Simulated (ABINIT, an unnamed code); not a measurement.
# Quasiparticle gap of K2Se (Fm-3m) in ABINIT, part 2 of 3

How does a plane-wave GW calculation on K2Se (Fm-3m) run from the first input to the gap?

ABINIT 10.8.3; LDA and many-body steps on it, plane waves. Known limits of the many-body steps: not at the basis limit; no spin-orbit coupling; coarse k mesh.

So far. Step 2 (Ground state): The gap is indirect, with the least direct gap 0.14 eV higher.

## 3. Bands along the symmetry lines

Level of this step: DFT, LDA, plane waves, norm-conserving pseudopotentials (ABINIT).

The cheap functional maps the bands first; the places of the edges decide which points the dearer methods must see.

File run.abi:

```
acell 3*1.0 Angstrom
rprim 
  0.000000000000 3.838000000000 3.838000000000
  3.838000000000 0.000000000000 3.838000000000
  3.838000000000 3.838000000000 0.000000000000
ntypat 2
znucl 19 34
natom 3
typat 1 1 2
xred 
  0.250000000000 0.250000000000 0.250000000000
  0.750000000000 0.750000000000 0.750000000000
  0.000000000000 0.000000000000 0.000000000000
pp_dirpath "pseudos"
pseudos "K.upf, Se.upf"
ecut 48
iscf -2
irdden 1
kptopt 0
nkpt 50
kpt 
  0.00000000 0.00000000 0.00000000
  0.06250000 0.00000000 0.06250000
  0.12500000 0.00000000 0.12500000
  0.18750000 0.00000000 0.18750000
  0.25000000 0.00000000 0.25000000
  0.31250000 0.00000000 0.31250000
  0.37500000 0.00000000 0.37500000
  0.43750000 0.00000000 0.43750000
  0.50000000 0.00000000 0.50000000
  0.51562500 0.03125000 0.51562500
  0.53125000 0.06250000 0.53125000
  0.54687500 0.09375000 0.54687500
  0.56250000 0.12500000 0.56250000
  0.57812500 0.15625000 0.57812500
  0.59375000 0.18750000 0.59375000
  0.60937500 0.21875000 0.60937500
  0.62500000 0.25000000 0.62500000
  0.37500000 0.37500000 0.75000000
  0.32812500 0.32812500 0.65625000
  0.28125000 0.28125000 0.56250000
  0.23437500 0.23437500 0.46875000
  0.18750000 0.18750000 0.37500000
  0.14062500 0.14062500 0.28125000
  0.09375000 0.09375000 0.18750000
  0.04687500 0.04687500 0.09375000
  0.00000000 0.00000000 0.00000000
  0.06250000 0.06250000 0.06250000
  0.12500000 0.12500000 0.12500000
  0.18750000 0.18750000 0.18750000
  0.25000000 0.25000000 0.25000000
  0.31250000 0.31250000 0.31250000
  0.37500000 0.37500000 0.37500000
  0.43750000 0.43750000 0.43750000
  0.50000000 0.50000000 0.50000000
  0.50000000 0.46875000 0.53125000
  0.50000000 0.43750000 0.56250000
  0.50000000 0.40625000 0.59375000
  0.50000000 0.37500000 0.62500000
  0.50000000 0.34375000 0.65625000
  0.50000000 0.31250000 0.68750000
  0.50000000 0.28125000 0.71875000
  0.50000000 0.25000000 0.75000000
  0.50000000 0.21875000 0.71875000
  0.50000000 0.18750000 0.68750000
  0.50000000 0.15625000 0.65625000
  0.50000000 0.12500000 0.62500000
  0.50000000 0.09375000 0.59375000
  0.50000000 0.06250000 0.56250000
  0.50000000 0.03125000 0.53125000
  0.50000000 0.00000000 0.50000000
istwfk *1
nband 28
nbdbuf 2
tolwfr 1e-08
nstep 40
prtwf 0
prtvol 0
indata_prefix "in"
outdata_prefix "out"
tmpdata_prefix "tmp"
```

Started as:

```console
$ OMP_NUM_THREADS=1 mpirun -n 4 abinit run.abi > log
```

Numbers of over 12 decimals in the logs are rounded to 6 here.

What it wrote:

```text
.Version 10.8.3 of ABINIT. v10.8.2 released Aug 2026.

 Symmetries : space group Fm -3 m (#225); Bravais cF (face-center cubic)
[... echo of the input left out ...]
== DATASET  1 ==================================================================
-   mpi_nproc: 4, omp_nthreads: 1 (-1 if OMP is not activated)

--- !DatasetInfo
iteration_state: {dtset: 1, }
dimensions: {natom: 3, nkpt: 50, mband: 28, nsppol: 1, nspinor: 1, nspden: 1, mpw: 12180, }
cutoff_energies: {ecut:  48.0, pawecutdg:  -1.0, }
electrons: {nelect:   4.20000000E+01, charge:   0.00000000E+00, occopt:   1.00000000E+00, tsmear:   1.00000000E-02, }

 Real(R)+Recip(G) space primitive vectors, cartesian coordinates (Bohr,Bohr^-1):
 R(1)=  0.0000000  7.2527689  7.2527689  G(1)= -0.0689392  0.0689392  0.0689392
 R(2)=  7.2527689  0.0000000  7.2527689  G(2)=  0.0689392 -0.0689392  0.0689392
 R(3)=  7.2527689  7.2527689  0.0000000  G(3)=  0.0689392  0.0689392 -0.0689392
 Unit cell volume ucvol=  7.6302982E+02 bohr^3
 Angles (23,13,12)=  6.00000000E+01  6.00000000E+01  6.00000000E+01 degrees

 getcut: wavevector=  0.0000  0.0000  0.0000  ngfft=  64  64  64
         ecut(hartree)=     48.000   => boxcut(ratio)=   2.00067

--- Pseudopotential description ------------------------------------------------
- K Generated using ONCVPSP code by D. R. Hamann
- 19.00000   9.00000  180309                  znucl, zion, pspdat
12 -1012 2 -1 2170                            pspcod,pspxc,lmax,lloc,mmax
     nproj     2     2     2
  pspatm : epsatm=    8.21740868
         --- l  ekb(1:nproj) -->
             0   10.940065    0.829722
             1    4.437415    0.568178
             2   -3.386874   -1.066382
 pspatm: atomic psp has been read  and splines computed

- Se Generated using ONCVPSP code by D. R. Hamann
- 34.00000  24.00000  180309                  znucl, zion, pspdat
12 -1012 2 -1 1198                            pspcod,pspxc,lmax,lloc,mmax
     nproj     2     2     2
  pspatm : epsatm=   25.89836092
         --- l  ekb(1:nproj) -->
[...]
pspatm: atomic psp has been read  and splines computed

--------------------------------------------------------------------------------

================================================================================
 prteigrs : about to open file out_EIG
 Non-SCF case, kpt    1 (  0.00000  0.00000  0.00000), residuals and eigenvalues=
  2.87E-09  2.23E-09  3.81E-09  9.80E-09  1.44E-09  3.86E-09  8.71E-09  1.93E-09
  8.25E-09  3.90E-09  5.81E-09  3.95E-09  2.84E-09  5.62E-09  2.73E-09  6.14E-09
  6.38E-09  2.30E-09  5.25E-09  4.36E-09  9.25E-09  4.73E-09  5.31E-09  7.90E-09
  5.42E-09  7.88E-09  1.12E-07  6.79E-09
 -7.4594E+00 -5.2557E+00 -5.2557E+00 -5.2557E+00 -1.6063E+00 -1.6063E+00
 -1.6063E+00 -1.6063E+00 -1.6063E+00 -1.0166E+00 -1.0144E+00 -4.2026E-01
 -4.2026E-01 -4.2026E-01 -4.1332E-01 -4.1332E-01 -4.1332E-01 -3.2229E-01
[...]
6.69E-09  9.98E-09  2.21E-07  8.68E-06
[...]
Non-SCF case, kpt    3 (  0.12500  0.00000  0.12500), residuals and eigenvalues=
[...]
Non-SCF case, kpt   49 (  0.50000  0.03125  0.53125), residuals and eigenvalues=
[...]
Non-SCF case, kpt   50 (  0.50000  0.00000  0.50000), residuals and eigenvalues=
[...]
-4.2203E-01 -4.2203E-01 -4.1224E-01 -4.1224E-01 -4.1135E-01 -3.1436E-01
  1.9386E-02  4.8975E-02  4.8975E-02  1.6608E-01  2.2316E-01  2.7701E-01
[...]
--- !ResultsGS
iteration_state: {dtset: 1, }
comment   : Summary of ground state results
lattice_vectors:
- [  0.0000000,   7.2527689,   7.2527689, ]
- [  7.2527689,   0.0000000,   7.2527689, ]
- [  7.2527689,   7.2527689,   0.0000000, ]
lattice_lengths: [  10.25696,   10.25696,   10.25696, ]
lattice_angles: [ 60.000,  60.000,  60.000, ] # degrees, (23, 13, 12)
lattice_volume:   7.6302982E+02
convergence: {deltae:  0.000E+00, res2:  0.000E+00, residm:  9.978E-09, diffor:  0.000E+00, }
etotal    :  -4.01443785E+02
entropy   :   0.00000000E+00
fermie    :   4.89749087E-02
cartesian_stress_tensor: null
pressure_GPa: null
xred      :
- [  2.5000E-01,   2.5000E-01,   2.5000E-01,  K]
- [  7.5000E-01,   7.5000E-01,   7.5000E-01,  K]
- [  0.0000E+00,   0.0000E+00,   0.0000E+00, Se]
cartesian_forces: null
force_length_stats: {min: null, max: null, mean: null, }

 Integrated electronic density in atomic spheres:
 ------------------------------------------------
 Atom  Sphere_radius  Integrated_density
[...]
================================================================================

 ----iterations are completed or convergence reached----

 Mean square residual over all n,k,spin=   53.934E-10; max=  99.779E-10
 reduced coordinates (array xred) for    3 atoms
[...]
0.750000000000      0.750000000000      0.750000000000
       0.000000000000      0.000000000000      0.000000000000

 cartesian coordinates (angstrom) at end:
[...]
length scales=  1.889726125908  1.889726125908  1.889726125908 bohr
              =  1.000000000000  1.000000000000  1.000000000000 angstroms
 prteigrs : about to open file out_EIG
 Eigenvalues (hartree) for nkpt=  50  k points:
 kpt#   1, nband= 28, wtk=  1.00000, kpt=  0.0000  0.0000  0.0000 (reduced coord)
[...]
kpt#   2, nband= 28, wtk=  1.00000, kpt=  0.0625  0.0000  0.0625 (reduced coord)
[...]
kpt#   3, nband= 28, wtk=  1.00000, kpt=  0.1250  0.0000  0.1250 (reduced coord)
[...]
kpt#  49, nband= 28, wtk=  1.00000, kpt=  0.5000  0.0313  0.5313 (reduced coord)
[...]
0.28073    0.30472    0.30704    0.30960
 kpt#  50, nband= 28, wtk=  1.00000, kpt=  0.5000  0.0000  0.5000 (reduced coord)
[...]
-1.60626   -1.01580   -1.01508   -0.42672   -0.42203   -0.42203   -0.41224   -0.41224
  -0.41135   -0.31436    0.01939    0.04897    0.04897    0.16608    0.22316    0.27701
   0.28149    0.30699    0.30699    0.30871

== END DATASET(S) ==============================================================
================================================================================

 -outvars: echo values of variables after computation  --------
            nband          28
             nkpt          50
          spgroup         225
 [... the other variables as echoed above ...]

 Calculation completed.
```

This step gave:

| Property | Result |
| --- | --- |
| gap | 1.896 eV |
| k of the valence top | 0.5, 0, 0.5 |
| k of the conduction bottom | 0, 0, 0 |
| least direct gap | 2.037 eV |

The gap is 1.896 eV, as in the run before at this level.

Electronic bands along the path, in eV, zero at the top of the highest filled band:

```tsv
point	band 18	band 19	band 20	band 21	band 22	band 23	band 24	band 25
Γ	-10.10	-0.14	-0.14	-0.14	1.90	5.16	5.16	7.16
halfway	-9.99	-0.61	-0.07	-0.07	3.28	4.61	5.58	5.84
X	-9.89	-0.80	0.00	0.00	3.19	4.74	6.21	6.33
halfway	-9.89	-0.75	-0.07	0.00	3.25	4.82	6.17	6.23
U	-9.89	-0.60	-0.24	0.00	3.44	4.94	5.93	6.21
jump to K	-9.89	-0.60	-0.24	0.00	3.44	4.94	5.93	6.21
halfway	-9.98	-0.55	-0.14	-0.07	3.39	4.97	5.18	6.27
Γ	-10.10	-0.14	-0.14	-0.14	1.90	5.16	5.16	7.16
halfway	-10.01	-0.52	-0.09	-0.09	3.00	5.21	5.21	6.00
L	-9.93	-0.70	-0.03	-0.03	4.27	4.51	5.37	5.37
halfway	-9.91	-0.57	-0.24	-0.02	3.83	4.84	5.55	5.69
W	-9.89	-0.42	-0.42	-0.02	3.43	5.34	5.34	6.14
halfway	-9.89	-0.70	-0.13	-0.01	3.30	4.90	5.92	6.41
X	-9.89	-0.80	0.00	0.00	3.19	4.74	6.21	6.33
```

The electronic bands as a text plot (rows in eV, shown from -8.0 to 6.3 only):

```
    6.0 |     +++++++++++++++++++           +          ++++++++++
    5.4 |++++++++++         +++++++++++++++++++++++++++++++++
    4.8 |  ++++++++++++++++++++++               +    +++    +++++
    4.2 |                                       ++++++
    3.6 |       +++      ++++++++            +++      +++++++
    3.0 |    +++   ++++++        ++         +                ++++
    2.4 |  ++                      ++    +++
    1.8 |++                          ++++
    1.2 |
    0.6 |
    0.0 |********************************************************
   -0.5 |  **************************    ************************
   -1.1 |
   -1.7 |
   -2.3 |
   -2.9 |
   -3.5 |
   -4.1 |
   -4.7 |
   -5.3 |
   -5.9 |
   -6.5 |
   -7.1 |
   -7.7 |
         Γ           X  U|K            Γ         L        W     X
```

## 4. Empty states on the mesh, 2×2×2 mesh, 224 bands

The sums over transitions need many empty states on a uniform mesh; this step solves for them.

File run.abi:

```
acell 3*1.0 Angstrom
rprim 
  0.000000000000 3.838000000000 3.838000000000
  3.838000000000 0.000000000000 3.838000000000
  3.838000000000 3.838000000000 0.000000000000
ntypat 2
znucl 19 34
natom 3
typat 1 1 2
xred 
  0.250000000000 0.250000000000 0.250000000000
  0.750000000000 0.750000000000 0.750000000000
  0.000000000000 0.000000000000 0.000000000000
pp_dirpath "pseudos"
pseudos "K.upf, Se.upf"
ecut 48
ngkpt 2 2 2
nshiftk 1
shiftk 0 0 0
kptopt 1
chksymbreak 0
iscf -2
irdden 1
istwfk *1
nband 224
nbdbuf 20
tolwfr 1e-09
nstep 60
prtvol 0
indata_prefix "in"
outdata_prefix "out"
tmpdata_prefix "tmp"
```

What it wrote:

```text
.Version 10.8.3 of ABINIT. v10.8.2 released Aug 2026.

 Symmetries : space group Fm -3 m (#225); Bravais cF (face-center cubic)
[... echo of the input left out ...]
== DATASET  1 ==================================================================
-   mpi_nproc: 4, omp_nthreads: 1 (-1 if OMP is not activated)
-    --> not optimal distribution: autoparal keyword recommended in input file <--

--- !DatasetInfo
iteration_state: {dtset: 1, }
dimensions: {natom: 3, nkpt: 3, mband: 224, nsppol: 1, nspinor: 1, nspden: 1, mpw: 12150, }
cutoff_energies: {ecut:  48.0, pawecutdg:  -1.0, }
electrons: {nelect:   4.20000000E+01, charge:   0.00000000E+00, occopt:   1.00000000E+00, tsmear:   1.00000000E-02, }

 Real(R)+Recip(G) space primitive vectors, cartesian coordinates (Bohr,Bohr^-1):
 R(1)=  0.0000000  7.2527689  7.2527689  G(1)= -0.0689392  0.0689392  0.0689392
 R(2)=  7.2527689  0.0000000  7.2527689  G(2)=  0.0689392 -0.0689392  0.0689392
 R(3)=  7.2527689  7.2527689  0.0000000  G(3)=  0.0689392  0.0689392 -0.0689392
 Unit cell volume ucvol=  7.6302982E+02 bohr^3
 Angles (23,13,12)=  6.00000000E+01  6.00000000E+01  6.00000000E+01 degrees

 getcut: wavevector=  0.0000  0.0000  0.0000  ngfft=  64  64  64
         ecut(hartree)=     48.000   => boxcut(ratio)=   2.00067

--- Pseudopotential description ------------------------------------------------
- K Generated using ONCVPSP code by D. R. Hamann
- 19.00000   9.00000  180309                  znucl, zion, pspdat
12 -1012 2 -1 2170                            pspcod,pspxc,lmax,lloc,mmax
     nproj     2     2     2
  pspatm : epsatm=    8.21740868
         --- l  ekb(1:nproj) -->
             0   10.940065    0.829722
             1    4.437415    0.568178
             2   -3.386874   -1.066382
 pspatm: atomic psp has been read  and splines computed

- Se Generated using ONCVPSP code by D. R. Hamann
- 34.00000  24.00000  180309                  znucl, zion, pspdat
12 -1012 2 -1 1198                            pspcod,pspxc,lmax,lloc,mmax
     nproj     2     2     2
  pspatm : epsatm=   25.89836092
         --- l  ekb(1:nproj) -->
[...]
pspatm: atomic psp has been read  and splines computed

--------------------------------------------------------------------------------

================================================================================
 prteigrs : about to open file out_EIG
 Non-SCF case, kpt    1 (  0.00000  0.00000  0.00000), residuals and eigenvalues=
  2.09E-10  1.24E-10  2.49E-10  2.16E-10  6.60E-10  7.03E-10  7.91E-10  7.79E-10
  6.31E-10  4.40E-10  1.75E-10  1.73E-10  1.73E-10  3.03E-10  1.56E-10  2.34E-10
  2.52E-10  1.48E-10  1.17E-10  1.54E-10  1.78E-10  8.26E-11  8.95E-11  9.45E-11
[...]
-7.4594E+00 -5.2557E+00 -5.2557E+00 -5.2557E+00 -1.6063E+00 -1.6063E+00
 -1.6063E+00 -1.6063E+00 -1.6063E+00 -1.0166E+00 -1.0144E+00 -4.2026E-01
 -4.2026E-01 -4.2026E-01 -4.1332E-01 -4.1332E-01 -4.1332E-01 -3.2229E-01
[...]
2.9306E+00  2.9306E+00  2.9306E+00  2.9552E+00  2.9552E+00  2.9552E+00
  3.0141E+00  3.0141E+00  3.0142E+00  3.0405E+00  3.0428E+00  3.0567E+00
  3.0576E+00  3.0721E+00
 prteigrs : prtvol=0 or 1, do not print more k-points.

--- !ResultsGS
iteration_state: {dtset: 1, }
comment   : Summary of ground state results
lattice_vectors:
- [  0.0000000,   7.2527689,   7.2527689, ]
- [  7.2527689,   0.0000000,   7.2527689, ]
- [  7.2527689,   7.2527689,   0.0000000, ]
lattice_lengths: [  10.25696,   10.25696,   10.25696, ]
lattice_angles: [ 60.000,  60.000,  60.000, ] # degrees, (23, 13, 12)
lattice_volume:   7.6302982E+02
convergence: {deltae:  0.000E+00, res2:  0.000E+00, residm:  9.887E-10, diffor:  0.000E+00, }
etotal    :  -4.01443785E+02
entropy   :   0.00000000E+00
fermie    :   4.89749087E-02
cartesian_stress_tensor: null
pressure_GPa: null
xred      :
- [  2.5000E-01,   2.5000E-01,   2.5000E-01,  K]
- [  7.5000E-01,   7.5000E-01,   7.5000E-01,  K]
- [  0.0000E+00,   0.0000E+00,   0.0000E+00, Se]
cartesian_forces: null
force_length_stats: {min: null, max: null, mean: null, }

 Integrated electronic density in atomic spheres:
 ------------------------------------------------
 Atom  Sphere_radius  Integrated_density
[...]
================================================================================

 ----iterations are completed or convergence reached----

 Mean square residual over all n,k,spin=   32.973E-11; max=  98.869E-11
 reduced coordinates (array xred) for    3 atoms
[...]
0.750000000000      0.750000000000      0.750000000000
       0.000000000000      0.000000000000      0.000000000000

 cartesian coordinates (angstrom) at end:
    1      1.919000     1.919000     1.919000
    2      5.757000     5.757000     5.757000
    3      0.000000     0.000000     0.000000
 length scales=  1.889726125908  1.889726125908  1.889726125908 bohr
              =  1.000000000000  1.000000000000  1.000000000000 angstroms
 prteigrs : about to open file out_EIG
 Eigenvalues (hartree) for nkpt=   3  k points:
 kpt#   1, nband=224, wtk=  0.12500, kpt=  0.0000  0.0000  0.0000 (reduced coord)
[...]
2.90549    2.90549    2.93062    2.93062    2.93062    2.95518    2.95518    2.95518
   3.01411    3.01412    3.01418    3.04046    3.04279    3.05668    3.05755    3.07210
 prteigrs : prtvol=0 or 1, do not print more k-points.

== END DATASET(S) ==============================================================
================================================================================

 -outvars: echo values of variables after computation  --------
            nband         224
             nkpt           3
          spgroup         225
 [... the other variables as echoed above ...]

 Calculation completed.
```

This step gave:

| Property | Result |
| --- | --- |
| gap | 1.896 eV |
| k of the valence top | 0.5, 0.5, 0 |
| k of the conduction bottom | 0, 0, 0 |
| least direct gap | 2.037 eV |
| k points computed | 3 |
| lowest point of the top converged band, above the valence top | 72.8378 eV |

On this mesh the gap is 1.896 eV.

## 5. Screening, 2×2×2 mesh, 204 bands, screening to 176.9 eV

The RPA dielectric matrix is built and inverted for each q.

This step: RPA screening on LDA, plane waves, norm-conserving pseudopotentials.

run.abi: that of step 4 with these lines changed.

```diff
@@ -21,10 +21,11 @@
 chksymbreak 0
-iscf -2
-irdden 1
 istwfk *1
-nband 224
-nbdbuf 20
-tolwfr 1e-09
-nstep 60
-prtvol 0
+occopt 1
+irdwfk 1
+optdriver 3
+nband 204
+ecuteps 6.5
+inclvkb 2
+awtr 1
+symchi 1
 indata_prefix "in"
```

What it wrote:

```text
.Version 10.8.3 of ABINIT. v10.8.2 released Aug 2026.

 Symmetries : space group Fm -3 m (#225); Bravais cF (face-center cubic)
[... echo of the input left out ...]
== DATASET  1 ==================================================================
-   mpi_nproc: 4, omp_nthreads: 1 (-1 if OMP is not activated)

--- !DatasetInfo
iteration_state: {dtset: 1, }
dimensions: {natom: 3, nkpt: 3, mband: 204, nsppol: 1, nspinor: 1, nspden: 1, mpw: 12150, }
cutoff_energies: {ecut:  48.0, pawecutdg:  -1.0, }
electrons: {nelect:   4.20000000E+01, charge:   0.00000000E+00, occopt:   1.00000000E+00, tsmear:   1.00000000E-02, }

 SCREENING: Calculation of the susceptibility and dielectric matrices

 Based on a program developped by R.W. Godby, V. Olevano, G. Onida, and L. Reining.
 Incorporated in ABINIT by V. Olevano, G.-M. Rignanese, and M. Torrent.
.Using double precision arithmetic ; gwpc =  8

[... cell and pseudopotentials left out ...]
--------------------------------------------------------------------------------

 ==== K-mesh for the wavefunctions ====
 Number of points in the irreducible wedge :     3
[... list of points left out ...]
 Together with 48 symmetry operations and time-reversal symmetry
 yields     8 points in the full Brillouin Zone.

 ==== Q-mesh for the screening function ====
 Number of points in the irreducible wedge :     3
[... list of points left out ...]
 Together with 48 symmetry operations and time-reversal symmetry
 yields     8 points in the full Brillouin Zone.

 setmesh: FFT mesh size selected  =    45x   45x   45
          total number of points  =        91125

 vcoul_init : cutoff-mode = AUXILIARY_FUNCTION
 q-points for optical limit:   1
     1)      0.000010    0.000020    0.000030

- screening: taking advantage of time-reversal symmetry
- Maximum band index for partially occupied states nbvw = 21
- Remaining bands to be divided among processors   nbcw = 183
- Number of bands treated by each node ~45

 Number of electrons calculated from density =   42.0000; Expected =   42.0000
 average of density, n =  0.055044
 r_s =    1.6308
 omega_plasma =   22.6313 [eV]

 calculating chi0 at frequencies [eV] :
  1    0.000000E+00    0.000000E+00
  2    0.000000E+00    2.263130E+01

--------------------------------------------------------------------------------
  q-point number  1        q = ( 0.000000, 0.000000, 0.000000) [r.l.u.]
--------------------------------------------------------------------------------
[... chi0 elements left out ...]
 For q-point:  0.000010 0.000020 0.000030
  dielectric constant =   4.5438
  dielectric constant without local fields =   5.5655

  Average fulfillment of the sum rule on Im[epsilon] for q-point    1 :     49.45  [%]
[... wings left out ...]
  q-point number  2        q = ( 0.500000, 0.000000, 0.000000) [r.l.u.]
--------------------------------------------------------------------------------
[... chi0 elements left out ...]
  Average fulfillment of the sum rule on Im[epsilon] for q-point    2 :     51.91  [%]

 [... 1 further q-points ...]
```

Numbers from this step:

| Quantity | Value |
| --- | --- |
| ε∞ with local fields, on this mesh, along the program's q direction | 4.544 |
| the same without local fields | 5.566 |
| plasma frequency | 22.63 eV |
| plane waves in the screening matrix | 609 |

Local fields lower ε∞ by 18 %. On a Γ-centred mesh this coarse the value itself is usually too large, while a short band sum pulls it down.

(Part 2 of 3 ends here.)

[Paths, hosts, dates, memory and timing lines, banners, echoed tables and standing remarks are left out of the program output.]

[Logs are printed without paths, hosts, clocks, repeated set-up lines and the standing remarks that a program may print on its own settings, such as how far it seeks lower states.]

[Runs of the session that timed out or met a known fault of the program may be left out.]

[Hosts, paths, dates, database ids (printed as entryN), source tags and the programs' standing remarks are cut or masked in the printed files.]

[G0W0 gaps are taken among the corrected bands and points alone; a level outside them can change the order at an edge.]

[Where the unnamed code stands beside ABINIT at settings called matched, ABINIT's density can come from a denser mesh and the files from another edition; pairs whose starting gaps differed by over 0.03 eV were left out, so agreement reads better than it is.]
